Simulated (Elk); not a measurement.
**Dielectric function and optical constants of K2S**

Wanted: where K2S starts to absorb, how strongly, and its refractive index.

Main program and level: Elk 11.2.3 (patched build); DFT, PBE, all-electron APW+lo, Dirac cores, scalar-relativistic bands, independent-particle optical response without local fields.

## (1) The structure

The structure is cubic, space group Fm-3m (No. 225). Conventional cell: a = 7.391 Å, b = 7.391 Å, c = 7.391 Å, α = 90.00°, β = 90.00°, γ = 90.00°. Nearest to K lie 4 S at 3.20 Å. Nearest to S lie 8 K at 3.20 Å. Farther neighbours and most contacts between anions are not listed.

## (2) Ground state

The self-consistent density comes first; it also tells whether there is a gap, which decides the occupations and the need for a Drude term.

This step: DFT, PBE, all-electron APW+lo, Dirac cores, scalar-relativistic bands, ground state (Elk 11.2.3 (patched build)).

elk.in reads:

```
tasks
  0
  120

xctype
  20

nempty
  14

lorbcnd
  .true.

rgkmax
  7.0

swidth
  0.0018375

maxscl
  100

epsengy
  1e-05

sppath
  './'

avec
  0.000000000000 6.983482893555 6.983482893555
  6.983482893555 0.000000000000 6.983482893555
  6.983482893555 6.983482893555 0.000000000000

atoms
  2
  'K.in'
  2
  0.750000000000 0.750000000000 0.750000000000   0.000 0.000 0.000
  0.250000000000 0.250000000000 0.250000000000   0.000 0.000 0.000
  'S.in'
  1
  0.000000000000 0.000000000000 0.000000000000   0.000 0.000 0.000

ngridk
  8 8 8
```

The run is started by

```sh
OMP_NUM_THREADS=4 elk
```

Numbers of over 12 decimals in the logs are rounded to 6 here.

The program printed:

```text
┌─────────────────────────┐
│ Elk code version 11.2.3 │
└─────────────────────────┘

All units are atomic (Hartree, Bohr, etc.)

┌─────────────────────────────────────────────────┐
│ Ground-state run starting from atomic densities │
└─────────────────────────────────────────────────┘

Lattice vectors :
   0.000000000       6.983482894       6.983482894
   6.983482894       0.000000000       6.983482894
   6.983482894       6.983482894       0.000000000

Reciprocal lattice vectors :
 -0.4498604352      0.4498604352      0.4498604352
  0.4498604352     -0.4498604352      0.4498604352
  0.4498604352      0.4498604352     -0.4498604352

Unit cell volume      :    681.1554199
Brillouin zone volume :   0.3641609627

Muffin-tin inner radius fraction :   0.1000000000E-01

Nuclei treated as point charges

Species : 1 (K)
 parameters loaded from : K.in
 name : potassium
 nuclear charge    :   -19.00000000
 electronic charge :    19.00000000
 atomic mass :    71271.84090
 muffin-tin radius :    2.400000000
 number of radial points in muffin-tin :    993
 inner part over the whole radius :   0.9891652203E-02
 number on inner part of muffin-tin    :    697
 approximate nuclear radius :   0.6514746337E-04
 number of mesh points to nuclear radius :    319
 atomic positions (lattice), magnetic fields (Cartesian) :
  1 :  -0.25000000 -0.25000000 -0.25000000    0.00000000  0.00000000  0.00000000
  2 :   0.25000000  0.25000000  0.25000000    0.00000000  0.00000000  0.00000000

Species : 2 (S)
 parameters loaded from : S.in
 name : sulphur
 nuclear charge    :   -16.00000000
 electronic charge :    16.00000000
 atomic mass :    58450.91931
 muffin-tin radius :    2.200000000
 number of radial points in muffin-tin :    793
 inner part over the whole radius :   0.9890556315E-02
 number on inner part of muffin-tin    :    554
 approximate nuclear radius :   0.6195814986E-04
 number of mesh points to nuclear radius :    251
 atomic positions (lattice), magnetic fields (Cartesian) :
  1 :   0.00000000  0.00000000  0.00000000    0.00000000  0.00000000  0.00000000

Total number of atoms per unit cell :    3
Total muffin-tin volume :    160.4139097
 ratio of muffin-tin to unit cell volume :   0.2355026547

Spin treatment :
 spin-unpolarised

Number of Bravais lattice symmetries :   48
Number of crystal symmetries         :   48
Crystal has inversion symmetry
Real symmetric eigensolver will be used

k-point grid :      8     8     8
k-point offset :    0.000000000       0.000000000       0.000000000
k-point set is reduced with full crystal symmetry group
Total number of k-points :       29

Muffin-tin radius times maximum |G+k| :    7.000000000
 using average radius
Maximum |G+k| for APW functions       :    3.000000000
Maximum (1/2)|G+k|²                   :    4.500000000
Maximum |G| for potential and density :    12.00000000
Constant for pseudocharge density :    7
 order of it for each species :   14  14
 order of it for pair densities of each species (exact exchange by exxq0 0: 14) :   10   8
Radial integration step length :    1

G-vector grid sizes :     40    40    40
Number of G-vectors :    19795

Maximum angular momentum used for
 APW functions            :    8
 outer part of muffin-tin :    6
 inner part of muffin-tin :    2

Total nuclear charge    :   -54.00000000
Total core charge       :    30.00000000
Total valence charge    :    24.00000000
Total excess charge     :    0.000000000
Total electronic charge :    54.00000000

Effective Wigner radius, rₛ :    1.444069014

Number of empty states         :     42
Total number of valence states :     55
Total number of core states    :     30

Conduction state local-orbitals added automatically
Third-order local-orbitals added for an l without core states : F
Total number of local-orbitals :    168

Exchange-correlation functional :     20     0     0
 Perdew-Burke-Ernzerhof, Phys. Rev. Lett. 77, 3865 (1996)
 gradient requirement :    1
 generalised gradient approximation (GGA)

Smearing type :    3
 Fermi-Dirac
Smearing width :   0.1837500000E-02
Effective electronic temperature (K) :    580.2366081

Mixing type :    3
 Broyden mixing, J. Phys. A: Math. Gen. 17, L317 (1984)

Kohn-Sham potential initialised from atomic data

┌──────────────────────────────┐
│ Self-consistent loop started │
└──────────────────────────────┘

┌─────────────────┐
│ Loop number : 1 │
└─────────────────┘

Energies :
 Fermi                       :    -0.66088017232742E-01
 sum of occupied eigenvalues :     -925.88370528902
 electron kinetic            :      1614.3218267714
 core electron kinetic       :      1530.7830734337
 Coulomb                     :     -3125.6320710575
 Coulomb potential           :     -2414.1777964520
 nuclear-nuclear             :     -223.59675302454
 electron-nuclear            :     -3394.2389179008
 Hartree                     :      492.20359986788
 Madelung                    :     -1918.5431728315
 xc potential                :     -126.02773560847
 exchange                    :     -90.636165135823
 correlation                 :     -2.136527
 electron entropic           :    -0.46024534473768E-11
 total energy                :     -1604.0829360238

Density of states at Fermi energy :   0.5442223656E-07
 (states/Hartree/unit cell)

Estimated indirect band gap :   0.1450965754
 from k-point 21 to k-point 1
Estimated direct band gap   :   0.1510675028
 at k-point 1

Charges :
 core                        :    30.00000000
 valence                     :    24.00000000
 interstitial                :    3.974546280
 muffin-tins (core leakage)
  species : 1 (K)
   atom 1                    :    17.53602263     ( -0.1021152300E-06)
   atom 2                    :    17.53602263     ( -0.1021152300E-06)
  species : 2 (S)
   atom 1                    :    14.95340845     (  0.6821070031E-04)
 total in muffin-tins        :    50.02545372
 total calculated charge     :    53.99994272
 total charge                :    54.00000000
 error                       :   0.5728331455E-04

┌─────────────────┐
│ Loop number : 2 │
└─────────────────┘

Energies :
 Fermi                       :    -0.64023114717766E-01
 sum of occupied eigenvalues :     -925.82563493721
 electron kinetic            :      1614.0294373761
 core electron kinetic       :      1530.5933846505
 Coulomb                     :     -3125.6088970203
 Coulomb potential           :     -2414.1915885041
 nuclear-nuclear             :     -223.59675302454
 electron-nuclear            :     -3394.1782195965
 Hartree                     :      492.16607560078
 Madelung                    :     -1918.5131027682
 xc potential                :     -125.66348380922
 exchange                    :     -90.632659164865
 correlation                 :     -2.136503
 electron entropic           :    -0.46015973449684E-11
 total energy                :     -1604.3486218126

Density of states at Fermi energy :   0.5441837684E-07
 (states/Hartree/unit cell)

Estimated indirect band gap :   0.1438449739
 from k-point 21 to k-point 1
Estimated direct band gap   :   0.1498306373
 at k-point 1

Charges :
 core                        :    30.00000000
 valence                     :    24.00000000
 interstitial                :    3.981576758
 muffin-tins (core leakage)
  species : 1 (K)
   atom 1                    :    17.53736936     ( -0.1021361911E-06)
   atom 2                    :    17.53736936     ( -0.1021361911E-06)
  species : 2 (S)
   atom 1                    :    14.94368453     (  0.6830797378E-04)
 total in muffin-tins        :    50.01842324
 total calculated charge     :    53.99994262
 total charge                :    54.00000000
 error                       :   0.5737787252E-04

RMS change in Kohn-Sham potential (target) :   0.4530136708     (  0.1000000000E-05)
Absolute change in total energy (target)   :   0.2656857888     (  0.1000000000E-04)

[... 12 loops left out ...]

┌──────────────────┐
│ Loop number : 15 │
└──────────────────┘

Energies :
 Fermi                       :     0.75286915972358E-01
 sum of occupied eigenvalues :     -920.94613673188
 electron kinetic            :      1613.5182138592
 core electron kinetic       :      1530.2674076542
 Coulomb                     :     -3124.4724499913
 Coulomb potential           :     -2414.6690595321
 nuclear-nuclear             :     -223.59675302454
 electron-nuclear            :     -3391.3832335362
 Hartree                     :      490.50753656945
 Madelung                    :     -1917.1379202253
 xc potential                :     -119.79529105898
 exchange                    :     -90.474606342572
 correlation                 :     -2.136302
 electron entropic           :    -0.45782852669915E-11
 total energy                :     -1603.5651442177

Density of states at Fermi energy :   0.5447903004E-07
 (states/Hartree/unit cell)

Estimated indirect band gap :   0.8834712738E-01
 from k-point 21 to k-point 1
Estimated direct band gap   :   0.9568805041E-01
 at k-point 1

Charges :
 core                        :    30.00000000
 valence                     :    24.00000000
 interstitial                :    4.294592707
 muffin-tins (core leakage)
  species : 1 (K)
   atom 1                    :    17.60914488     ( -0.1016947593E-06)
   atom 2                    :    17.60914488     ( -0.1016947593E-06)
  species : 2 (S)
   atom 1                    :    14.48711754     (  0.6960801626E-04)
 total in muffin-tins        :    49.70540729
 total calculated charge     :    53.99994085
 total charge                :    54.00000000
 error                       :   0.5914767404E-04

RMS change in Kohn-Sham potential (target) :   0.3286828646E-06 (  0.1000000000E-05)
Absolute change in total energy (target)   :   0.5995546189E-05 (  0.1000000000E-04)

Convergence targets achieved

┌──────────────────┐
│ Loop number : 16 │
└──────────────────┘

Energies :
 Fermi                       :     0.75286946096489E-01
 sum of occupied eigenvalues :     -920.94613799264
 electron kinetic            :      1613.5182138423
 core electron kinetic       :      1530.2674081727
 Coulomb                     :     -3124.4724509671
 Coulomb potential           :     -2414.6690606599
 nuclear-nuclear             :     -223.59675302454
 electron-nuclear            :     -3391.3832345982
 Hartree                     :      490.50753665563
 Madelung                    :     -1917.1379206371
 xc potential                :     -119.79529117505
 exchange                    :     -90.474606367964
 correlation                 :     -2.136302
 electron entropic           :    -0.45782946220041E-11
 total energy                :     -1603.5651452355

Density of states at Fermi energy :   0.5447914917E-07
 (states/Hartree/unit cell)

Estimated indirect band gap :   0.8834733827E-01
 from k-point 21 to k-point 1
Estimated direct band gap   :   0.9568826399E-01
 at k-point 1

Charges :
 core                        :    30.00000000
 valence                     :    24.00000000
 interstitial                :    4.294592930
 muffin-tins (core leakage)
  species : 1 (K)
   atom 1                    :    17.60914487     ( -0.1016941091E-06)
   atom 2                    :    17.60914487     ( -0.1016941091E-06)
  species : 2 (S)
   atom 1                    :    14.48711734     (  0.6960801258E-04)
 total in muffin-tins        :    49.70540707
 total calculated charge     :    53.99994085
 total charge                :    54.00000000
 error                       :   0.5914768859E-04

┌──────────────────────────────┐
│ Self-consistent loop stopped │
└──────────────────────────────┘

Wrote STATE.OUT
```

The job ended after 13 s (4 threads of Arm Neoverse V2, shared host; peak memory 0.13 GiB).

Read-outs, printed or worked out from the files:

- total energy: -1604 Ha
- Fermi energy: 2.049 eV
- DOS at the Fermi level: 2.00e-9 states/eV/cell
- gap on the k-mesh: 2.404 eV
- direct gap on the mesh: 2.604 eV

There is a gap, 2.40 eV on this mesh (points off the mesh can give less), so no carriers' term is needed.

(Part 1 of 2 ends here.)

[Machine, clock and banner lines and Python warnings are left out of the logs.]

[Logs are printed without paths, hosts, clocks, repeated set-up lines and the standing remarks that a program may print on its own settings, such as how far it seeks lower states.]

[Hosts, paths, dates, database ids (printed as entryN), source tags and the programs' standing remarks are cut or masked in the printed files.]
